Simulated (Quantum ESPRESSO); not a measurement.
# GdMg3: which magnetic order is lowest, part 2 of 3

Does GdMg3 prefer parallel or opposed moments, or none?

Quantum ESPRESSO 7.5; PBE with U = 3.6 eV on Gd f (atomic projectors); plane waves with SSSP 1.3 efficiency PBE potentials, no spin-orbit coupling.

So far, absolute magnetization (μB): step 2 (run 1 (ferro +)) 7.44.

## 3. Run 2, typed as antiferro q=(0,0,1/2) +−

This order needs a doubled cell of 8 atoms. The wavevector q is in fractions of the reciprocal vectors of the crystal's primitive cell, as the cells of these inputs are built from it; moments change sign between cells as cos(2π q·R).

File pw.in:

```
&CONTROL
  calculation = 'scf'
  prefix = 'pwscf'
  outdir = './tmp'
  pseudo_dir = './pseudo'
  disk_io = 'nowf'
/
&SYSTEM
  ibrav = 0
  nat = 8
  ntyp = 3
  ecutwfc = 50
  ecutrho = 400
  nbnd = 35
  occupations = 'smearing'
  smearing = 'fd'
  degauss = 0.00999582
  nspin = 2
  starting_magnetization(1) = 0.3889
  starting_magnetization(2) = -0.3889
  starting_magnetization(3) = 0
/
&ELECTRONS
  conv_thr = 1.6d-08
  electron_maxstep = 150
  mixing_beta = 0.3
/
ATOMIC_SPECIES
Gd1   157.2500 Gd.paw.z_18.atompaw.wentzcovitch.v1.2.upf
Gd2   157.2500 Gd.paw.z_18.atompaw.wentzcovitch.v1.2.upf
Mg     24.3050 Mg.pbe-n-kjpaw_psl.0.3.0.UPF
CELL_PARAMETERS bohr
   0.0000000000    6.9069489855    6.9069489855
   6.9069489855    0.0000000000    6.9069489855
  13.8138979710   13.8138979710    0.0000000000
ATOMIC_POSITIONS crystal
Gd1     0.0000000000    0.0000000000    0.0000000000
Gd2     0.0000000000    0.0000000000    0.5000000000
Mg      0.5000000000    0.5000000000    0.2500000000
Mg      0.5000000000    0.5000000000    0.7500000000
Mg      0.2500000000    0.2500000000    0.1250000000
Mg      0.2500000000    0.2500000000    0.6250000000
Mg      0.7500000000    0.7500000000    0.3750000000
Mg      0.7500000000    0.7500000000    0.8750000000
K_POINTS automatic
6 6 3 0 0 0
HUBBARD {atomic}
U Gd1-4f 3.6000
U Gd2-4f 3.6000
```

Started as:

```
$ OMP_NUM_THREADS=1 mpirun -n 4 pw.x -nk 4 -in pw.in > pw.out
```

The program printed:

```text
[banner, memory and clock lines left out]
Program PWSCF v.7.5 starts

     file Gd.paw.z_18.atompaw.wentzcovitch.v1.2.upf: wavefunction(s)  6S 0P 5D 0D 4F 0F renormalized
     file Gd.paw.z_18.atompaw.wentzcovitch.v1.2.upf: wavefunction(s)  6S 0P 5D 0D 4F 0F renormalized
     file Mg.pbe-n-kjpaw_psl.0.3.0.UPF: wavefunction(s)  3S renormalized
     Message from routine setup:
     using ibrav=0 with symmetry is DISCOURAGED, use correct ibrav instead

     bravais-lattice index     =            0
     lattice parameter (alat)  =       9.7679  a.u.
     unit-cell volume          =    1318.0101 (a.u.)^3
     number of atoms/cell      =            8
     number of atomic types    =            3
     number of electrons       =        48.00
     number of Kohn-Sham states=           35
     kinetic-energy cutoff     =      50.0000  Ry
     charge density cutoff     =     400.0000  Ry
     scf convergence threshold =      1.6E-08
     mixing beta               =       0.3000
     number of iterations used =            8  plain     mixing
     Exchange-correlation= SLA  PW   PBX  PBC
                           (   1   4   3   4   0   0   0)
     Hubbard projectors: atomic
     Hubbard parameters of DFT+U (Dudarev formulation) in eV:
     U(Gd1-4f) =  3.6000
     U(Gd2-4f) =  3.6000

     Internal variables: lda_plus_u =T, lda_plus_u_kind = 0

     Internal variables: orbital_resolved =F, hub_pot_fix =F, apply_U = F

     celldm(1)=   9.767901  celldm(2)=   0.000000  celldm(3)=   0.000000
     celldm(4)=   0.000000  celldm(5)=   0.000000  celldm(6)=   0.000000

     crystal axes: (cart. coord. in units of alat)
               a(1) = (   0.000000   0.707107   0.707107 )
               a(2) = (   0.707107   0.000000   0.707107 )
               a(3) = (   1.414214   1.414214   0.000000 )

     reciprocal axes: (cart. coord. in units 2 pi/alat)
               b(1) = ( -0.707107  0.707107  0.707107 )
               b(2) = (  0.707107 -0.707107  0.707107 )
               b(3) = (  0.353553  0.353553 -0.353553 )

     PseudoPot. # 1 for Gd read from file:
     Gd.paw.z_18.atompaw.wentzcovitch.v1.2.upf
     Pseudo is Projector augmented-wave + core cor, Zval = 18.0

     PseudoPot. # 2 for Gd read from file:
     Gd.paw.z_18.atompaw.wentzcovitch.v1.2.upf
     Pseudo is Projector augmented-wave + core cor, Zval = 18.0

     PseudoPot. # 3 for Mg read from file:
     Mg.pbe-n-kjpaw_psl.0.3.0.UPF
     Pseudo is Projector augmented-wave + core cor, Zval =  2.0

     atomic species   valence    mass     pseudopotential
     Gd1              18.00   157.25000     Gd( 1.00)
     Gd2              18.00   157.25000     Gd( 1.00)
     Mg                2.00    24.30500     Mg( 1.00)

     Starting magnetic structure
     atomic species   magnetization
     Gd1             0.389
     Gd2            -0.389
     Mg              0.000

     12 Sym. Ops., with inversion, found

   Cartesian axes

     site n.     atom                  positions (alat units)
         1        Gd1    tau(   1) = (   0.0000000   0.0000000   0.0000000  )
         2        Gd2    tau(   2) = (   0.7071068   0.7071068   0.0000000  )
         3        Mg     tau(   3) = (   0.7071068   0.7071068   0.7071068  )
         4        Mg     tau(   4) = (   1.4142136   1.4142136   0.7071068  )
         5        Mg     tau(   5) = (   0.3535534   0.3535534   0.3535534  )
         6        Mg     tau(   6) = (   1.0606602   1.0606602   0.3535534  )
         7        Mg     tau(   7) = (   1.0606602   1.0606602   1.0606602  )
         8        Mg     tau(   8) = (   1.7677670   1.7677670   1.0606602  )

     number of k points=    16  Fermi-Dirac smearing, width (Ry)=  0.0100
                       cart. coord. in units 2pi/alat
        k(    1) = (   0.0000000   0.0000000   0.0000000), wk =   0.0092593
        k(    2) = (   0.1178511   0.1178511  -0.1178511), wk =   0.0185185
        k(    3) = (   0.1178511  -0.1178511   0.1178511), wk =   0.0555556
        k(    4) = (   0.2357023   0.0000000  -0.0000000), wk =   0.0555556
        k(    5) = (  -0.0000000  -0.2357023   0.2357023), wk =   0.0555556
        [... 11 further k-points ...]

     Dense  grid:   178157 G-vectors     FFT dimensions: (  64,  64, 125)

     Smooth grid:    62693 G-vectors     FFT dimensions: (  45,  45,  90)

     Generating pointlists ...
     new r_m :   0.2526 (alat units)  2.4674 (a.u.) for type    1
     new r_m :   0.2526 (alat units)  2.4674 (a.u.) for type    2
     new r_m :   0.2526 (alat units)  2.4674 (a.u.) for type    3

     Initial potential from superposition of free atoms

     starting charge      47.9841, renormalised to      48.0000

     STARTING HUBBARD OCCUPATIONS:

     =================== HUBBARD OCCUPATIONS ===================
     ------------------------ ATOM    1 ------------------------
     Tr[ns(  1)] (up, down, total) =   7.00000  0.00000  7.00000
     Atomic magnetic moment for atom   1 =   7.00000
     [... lines left out ...]
     ------------------------ ATOM    2 ------------------------
     Tr[ns(  2)] (up, down, total) =   0.00000  7.00000  7.00000
     Atomic magnetic moment for atom   2 =  -7.00000
     [... lines left out ...]
     Number of occupied Hubbard levels =   14.0000

     Atomic wfc used for Hubbard projectors are NOT orthogonalized

     Starting wfcs are   88 randomized atomic wfcs
     Checking if some PAW data can be deallocated...

     Self-consistent Calculation

     iteration #  1     ecut=    50.00 Ry     beta= 0.30
     Davidson diagonalization with overlap
     ethr =  1.00E-02,  avg # of iterations =  2.0

     =================== HUBBARD OCCUPATIONS ===================
     ------------------------ ATOM    1 ------------------------
     Tr[ns(  1)] (up, down, total) =   7.01026  0.70285  7.71310
     Atomic magnetic moment for atom   1 =   6.30741
     [... lines left out ...]
     ------------------------ ATOM    2 ------------------------
     Tr[ns(  2)] (up, down, total) =   0.18097  7.01002  7.19099
     Atomic magnetic moment for atom   2 =  -6.82905
     [... lines left out ...]
     Number of occupied Hubbard levels =   14.9041

     total energy              =   -1569.26909188 Ry
     estimated scf accuracy    <       0.74670608 Ry

     total magnetization       =    -0.50 Bohr mag/cell
     absolute magnetization    =    15.61 Bohr mag/cell

     iteration #  2     ecut=    50.00 Ry     beta= 0.30
     Davidson diagonalization with overlap
     ethr =  1.56E-03,  avg # of iterations = 10.6

     total energy              =   -1569.52796820 Ry
     estimated scf accuracy    <       0.82898210 Ry

     total magnetization       =    -0.28 Bohr mag/cell
     absolute magnetization    =    16.07 Bohr mag/cell

     [... further iterations left out ...]

     iteration # 30     ecut=    50.00 Ry     beta= 0.30
     Davidson diagonalization with overlap
     ethr =  3.75E-11,  avg # of iterations = 12.2

     total energy              =   -1569.75474389 Ry
     estimated scf accuracy    <       0.00000002 Ry

     total magnetization       =    -0.00 Bohr mag/cell
     absolute magnetization    =    15.64 Bohr mag/cell

     iteration # 31     ecut=    50.00 Ry     beta= 0.30
     Davidson diagonalization with overlap
     ethr =  3.75E-11,  avg # of iterations =  6.6

     Magnetic moment per site  (integrated on atomic sphere of radius R)
     atom   1 (R=0.253)  charge= 15.8498  magn=  7.2785
     atom   2 (R=0.253)  charge= 15.8498  magn= -7.2785
     atom   3 (R=0.253)  charge=  1.0478  magn=  0.0000
     atom   4 (R=0.253)  charge=  1.0478  magn=  0.0000
     atom   5 (R=0.253)  charge=  1.1419  magn=  0.0044
     atom   6 (R=0.253)  charge=  1.1419  magn= -0.0045
     atom   7 (R=0.253)  charge=  1.1419  magn= -0.0045
     atom   8 (R=0.253)  charge=  1.1419  magn=  0.0044

     End of self-consistent calculation

     =================== HUBBARD OCCUPATIONS ===================
     ------------------------ ATOM    1 ------------------------
     Tr[ns(  1)] (up, down, total) =   7.01096  0.01950  7.03046
     Atomic magnetic moment for atom   1 =   6.99147
     [... lines left out ...]
     ------------------------ ATOM    2 ------------------------
     Tr[ns(  2)] (up, down, total) =   0.01950  7.01096  7.03046
     Atomic magnetic moment for atom   2 =  -6.99146
     [... lines left out ...]
     Number of occupied Hubbard levels =   14.0609

     [... lines left out ...]
     the Fermi energy is     6.6775 ev

!    total energy              =   -1569.75474392 Ry
     total all-electron energy =     -3772.079996 Ry
     estimated scf accuracy    <       0.00000001 Ry
     smearing contrib. (-TS)   =      -0.01631442 Ry
     internal energy E=F+TS    =   -1569.73842950 Ry

     The total energy is F=E-TS. E is the sum of the following terms:
     one-electron contribution =    -321.62957730 Ry
     hartree contribution      =     181.96933056 Ry
     xc contribution           =     -56.87330265 Ry
     ewald contribution        =    -254.23700777 Ry
     Hubbard energy            =       0.00223543 Ry
     one-center paw contrib.   =   -1118.97010778 Ry

     total magnetization       =    -0.00 Bohr mag/cell
     absolute magnetization    =    15.64 Bohr mag/cell

     convergence has been achieved in  31 iterations
```

Run time: 6.4 min. Hardware: 4 MPI ranks of Intel Xeon 6975P-C (Granite Rapids), shared host; peak memory 2.5 GiB.

Spin moment in the atom's sphere by atom:

| atom | spin moment in the atom's sphere (μB) |
| --- | --- |
| Gd1 | 7.28 |
| Gd2 | -7.28 |
| Mg3 | 0.00 |
| Mg4 | 0.00 |
| Mg5 | 0.00 |
| Mg6 | 0.00 |
| Mg7 | 0.00 |
| Mg8 | 0.00 |

This step gave:

```
smearing term TS       : 0.2220 eV
magnetization          : 0 μB
absolute magnetization : 15.64 μB
final state            : antiferromagnetic
```

## 4. Start 3: antiferro q=(0,1/2,1/2) +−

This order needs a doubled cell of 8 atoms.

File pw.in:

```
&CONTROL
  calculation = 'scf'
  prefix = 'pwscf'
  outdir = './tmp'
  pseudo_dir = './pseudo'
  disk_io = 'nowf'
/
&SYSTEM
  ibrav = 0
  nat = 8
  ntyp = 3
  ecutwfc = 50
  ecutrho = 400
  nbnd = 35
  occupations = 'smearing'
  smearing = 'fd'
  degauss = 0.00999582
  nspin = 2
  starting_magnetization(1) = 0.3889
  starting_magnetization(2) = -0.3889
  starting_magnetization(3) = 0
/
&ELECTRONS
  conv_thr = 1.6d-08
  electron_maxstep = 150
  mixing_beta = 0.3
/
ATOMIC_SPECIES
Gd1   157.2500 Gd.paw.z_18.atompaw.wentzcovitch.v1.2.upf
Gd2   157.2500 Gd.paw.z_18.atompaw.wentzcovitch.v1.2.upf
Mg     24.3050 Mg.pbe-n-kjpaw_psl.0.3.0.UPF
CELL_PARAMETERS bohr
   0.0000000000    6.9069489855    6.9069489855
  13.8138979710    0.0000000000   13.8138979710
  13.8138979710    6.9069489855    6.9069489855
ATOMIC_POSITIONS crystal
Gd1     0.0000000000    0.0000000000    0.0000000000
Gd2     0.0000000000    0.5000000000    0.0000000000
Mg      0.5000000000    0.0000000000    0.5000000000
Mg      0.5000000000    0.5000000000    0.5000000000
Mg      0.2500000000    0.0000000000    0.2500000000
Mg      0.2500000000    0.5000000000    0.2500000000
Mg      0.7500000000    0.0000000000    0.7500000000
Mg      0.7500000000    0.5000000000    0.7500000000
K_POINTS automatic
6 3 6 0 0 0
HUBBARD {atomic}
U Gd1-4f 3.6000
U Gd2-4f 3.6000
```

The program printed:

```text
     [... lines left out ...]
Program PWSCF v.7.5 starts
     [... lines left out ...]
     number of atoms/cell      =            8
     [... lines left out ...]
     number of electrons       =        48.00
     number of Kohn-Sham states=           35
     kinetic-energy cutoff     =      50.0000  Ry
     charge density cutoff     =     400.0000  Ry
     scf convergence threshold =      1.6E-08
     [... lines left out ...]
     16 Sym. Ops., with inversion, found
     [... lines left out ...]
     number of k points=    20  Fermi-Dirac smearing, width (Ry)=  0.0100
     [... lines left out ...]
     iteration # 24     ecut=    50.00 Ry     beta= 0.30
     [... lines left out ...]
     Magnetic moment per site  (integrated on atomic sphere of radius R)
     atom   1 (R=0.253)  charge= 15.8487  magn=  7.2623
     atom   2 (R=0.253)  charge= 15.8488  magn= -7.2624
     atom   3 (R=0.253)  charge=  1.0464  magn=  0.0013
     atom   4 (R=0.253)  charge=  1.0464  magn= -0.0013
     atom   5 (R=0.253)  charge=  1.1430  magn= -0.0000
     atom   6 (R=0.253)  charge=  1.1430  magn= -0.0000
     atom   7 (R=0.253)  charge=  1.1430  magn= -0.0000
     atom   8 (R=0.253)  charge=  1.1430  magn= -0.0000
     [... lines left out ...]
     Tr[ns(  1)] (up, down, total) =   7.01096  0.01917  7.03013
     [... lines left out ...]
     Tr[ns(  2)] (up, down, total) =   0.01917  7.01096  7.03013
     [... lines left out ...]
     the Fermi energy is     6.6775 ev
!    total energy              =   -1569.75411569 Ry
     [... lines left out ...]
     estimated scf accuracy    <          8.6E-09 Ry
     smearing contrib. (-TS)   =      -0.01576786 Ry
     [... lines left out ...]
     total magnetization       =    -0.00 Bohr mag/cell
     absolute magnetization    =    15.49 Bohr mag/cell
     convergence has been achieved in  24 iterations
```

The job ended after 7.4 min (4 MPI ranks; peak memory 2.7 GiB).

Spin moment in the atom's sphere by atom:

| atom | spin moment in the atom's sphere (μB) |
| --- | --- |
| Gd1 | 7.26 |
| Gd2 | -7.26 |
| Mg3 | 0.00 |
| Mg4 | 0.00 |
| Mg5 | 0.00 |
| Mg6 | 0.00 |
| Mg7 | 0.00 |
| Mg8 | 0.00 |

This step gave:

| Property | Result |
| --- | --- |
| smearing term TS | 0.2145 eV |
| magnetization | 0 μB |
| absolute magnetization | 15.49 μB |
| final state | antiferromagnetic |

## 5. Start 4: no spin polarisation

File pw.in:

```
&CONTROL
  calculation = 'scf'
  prefix = 'pwscf'
  outdir = './tmp'
  pseudo_dir = './pseudo'
  disk_io = 'nowf'
/
&SYSTEM
  ibrav = 0
  nat = 4
  ntyp = 2
  ecutwfc = 50
  ecutrho = 400
  nbnd = 20
  occupations = 'smearing'
  smearing = 'fd'
  degauss = 0.00999582
/
&ELECTRONS
  conv_thr = 8d-09
  electron_maxstep = 150
  mixing_beta = 0.3
/
ATOMIC_SPECIES
Gd    157.2500 Gd.paw.z_18.atompaw.wentzcovitch.v1.2.upf
Mg     24.3050 Mg.pbe-n-kjpaw_psl.0.3.0.UPF
CELL_PARAMETERS bohr
   0.0000000000    6.9069489855    6.9069489855
   6.9069489855    0.0000000000    6.9069489855
   6.9069489855    6.9069489855    0.0000000000
ATOMIC_POSITIONS crystal
Gd      0.0000000000    0.0000000000    0.0000000000
Mg      0.5000000000    0.5000000000    0.5000000000
Mg      0.2500000000    0.2500000000    0.2500000000
Mg      0.7500000000    0.7500000000    0.7500000000
K_POINTS automatic
6 6 6 0 0 0
HUBBARD {atomic}
U Gd-4f 3.6000
```

The program printed:

```text
     [... lines left out ...]
Program PWSCF v.7.5 starts
     [... lines left out ...]
     number of atoms/cell      =            4
     [... lines left out ...]
     number of electrons       =        24.00
     number of Kohn-Sham states=           20
     kinetic-energy cutoff     =      50.0000  Ry
     charge density cutoff     =     400.0000  Ry
     scf convergence threshold =      8.0E-09
     [... lines left out ...]
     48 Sym. Ops., with inversion, found
     [... lines left out ...]
     number of k points=    16  Fermi-Dirac smearing, width (Ry)=  0.0100
     [... lines left out ...]
     iteration # 58     ecut=    50.00 Ry     beta= 0.30
     [... lines left out ...]
     Tr[ns(  1)] =   7.67949
     [... lines left out ...]
     the Fermi energy is     6.4508 ev
!    total energy              =    -783.92675268 Ry
     [... lines left out ...]
     estimated scf accuracy    <          5.7E-09 Ry
     smearing contrib. (-TS)   =      -0.09680986 Ry
     [... lines left out ...]
     convergence has been achieved in  58 iterations
```

It took 2 min on 4 MPI ranks; peak memory 1.2 GiB; 7.9 min of CPU time.

This step gave:

| Property | Result |
| --- | --- |
| smearing term TS | 1.317 eV |
| final state | non-magnetic (no spin polarisation) |

## 6. The states side by side

An order is kept where moments of 0.15 μB or more survive with the typed signs; meshes match where a doubled cell samples the same k points as the first cell.

Orders:

| start | final state | typed order kept | energy over the lowest (meV a seeded atom) | largest site moment (μB) | net moment (μB a cell of the first run) | mesh matched | CPU time (s) |
| --- | --- | --- | --- | --- | --- | --- | --- |
| ferro + | ferromagnetic | yes | 32.5 | 7.171 | 7.315 | yes | 349.8 |
| antiferro q=(0,0,1/2) +- | antiferromagnetic | yes | 0 | 7.279 | 0 | yes | 1524 |
| antiferro q=(0,1/2,1/2) +- | antiferromagnetic | yes | 4.274 | 7.262 | 0 | yes | 1780 |
| no spin polarisation | non-magnetic | - | 12934 | 0 | 0 | yes | 471.4 |

## 7. The lowest state again, with its states saved

File pw.in:

```
&CONTROL
  calculation = 'scf'
  prefix = 'pwscf'
  outdir = './tmp'
  pseudo_dir = './pseudo'
  disk_io = 'low'
/
&SYSTEM
  ibrav = 0
  celldm(1) = 8
  nat = 8
  ntyp = 3
  ecutwfc = 50
  ecutrho = 400
  nbnd = 39
  occupations = 'smearing'
  smearing = 'fd'
  degauss = 0.00999582
  nspin = 2
  starting_magnetization(1) = 0.3889
  starting_magnetization(2) = -0.3889
  starting_magnetization(3) = 0
/
&ELECTRONS
  conv_thr = 1.6d-08
  electron_maxstep = 150
  mixing_beta = 0.3
/
ATOMIC_SPECIES
Gd1   157.2500 Gd.paw.z_18.atompaw.wentzcovitch.v1.2.upf
Gd2   157.2500 Gd.paw.z_18.atompaw.wentzcovitch.v1.2.upf
Mg     24.3050 Mg.pbe-n-kjpaw_psl.0.3.0.UPF
CELL_PARAMETERS alat
   0.0000000000000    0.8633686231884    0.8633686231884
   0.8633686231884    0.0000000000000    0.8633686231884
   1.7267372463768    1.7267372463768    0.0000000000000
ATOMIC_POSITIONS crystal
Gd1     0.0000000000    0.0000000000    0.0000000000
Gd2     0.0000000000    0.0000000000    0.5000000000
Mg      0.5000000000    0.5000000000    0.2500000000
Mg      0.5000000000    0.5000000000    0.7500000000
Mg      0.2500000000    0.2500000000    0.1250000000
Mg      0.2500000000    0.2500000000    0.6250000000
Mg      0.7500000000    0.7500000000    0.3750000000
Mg      0.7500000000    0.7500000000    0.8750000000
K_POINTS automatic
6 6 3 0 0 0
HUBBARD {atomic}
U Gd1-4f 3.6000
U Gd2-4f 3.6000
```

The program printed:

```text
     [... lines left out ...]
Program PWSCF v.7.5 starts
     [... lines left out ...]
     number of atoms/cell      =            8
     [... lines left out ...]
     number of electrons       =        48.00
     number of Kohn-Sham states=           39
     kinetic-energy cutoff     =      50.0000  Ry
     charge density cutoff     =     400.0000  Ry
     scf convergence threshold =      1.6E-08
     [... lines left out ...]
     12 Sym. Ops., with inversion, found
     [... lines left out ...]
     number of k points=    16  Fermi-Dirac smearing, width (Ry)=  0.0100
     [... lines left out ...]
     iteration # 26     ecut=    50.00 Ry     beta= 0.30
     [... lines left out ...]
     Magnetic moment per site  (integrated on atomic sphere of radius R)
     atom   1 (R=0.308)  charge= 15.8497  magn=  7.2786
     atom   2 (R=0.308)  charge= 15.8498  magn= -7.2787
     atom   3 (R=0.308)  charge=  1.0479  magn=  0.0000
     atom   4 (R=0.308)  charge=  1.0479  magn=  0.0000
     atom   5 (R=0.308)  charge=  1.1420  magn=  0.0045
     atom   6 (R=0.308)  charge=  1.1419  magn= -0.0045
     atom   7 (R=0.308)  charge=  1.1419  magn= -0.0045
     atom   8 (R=0.308)  charge=  1.1420  magn=  0.0045
     [... lines left out ...]
     Tr[ns(  1)] (up, down, total) =   7.01096  0.01950  7.03046
     [... lines left out ...]
     Tr[ns(  2)] (up, down, total) =   0.01950  7.01096  7.03046
     [... lines left out ...]
     the Fermi energy is     6.6775 ev
!    total energy              =   -1569.75474395 Ry
     [... lines left out ...]
     estimated scf accuracy    <          3.9E-09 Ry
     smearing contrib. (-TS)   =      -0.01631424 Ry
     [... lines left out ...]
     total magnetization       =    -0.00 Bohr mag/cell
     absolute magnetization    =    15.64 Bohr mag/cell
     convergence has been achieved in  26 iterations
```

It took 5.3 min on 4 MPI ranks; peak memory 2.5 GiB; 21 min of CPU time.

Numbers from this step:

```yaml
smearing_term_ts: 0.2220 eV
magnetization: 0 μB
absolute_magnetization: 15.64 μB
final_state: antiferromagnetic
largest_moment: 7.279 μB
```

[end of part 2 of 3]

[Logs and program files are shortened in this print: banners, set-up blocks, solver, clock and traceback lines can be left out without a mark of their own.]

[Logs are printed without paths, hosts, clocks, repeated set-up lines and the standing remarks that a program may print on its own settings, such as how far it seeks lower states.]

[Hosts, paths, dates, database ids (printed as entryN), source tags and the programs' standing remarks are cut or masked in the printed files.]

[Where a cell is said to come from a database of computed structures, the database is the Materials Project.]
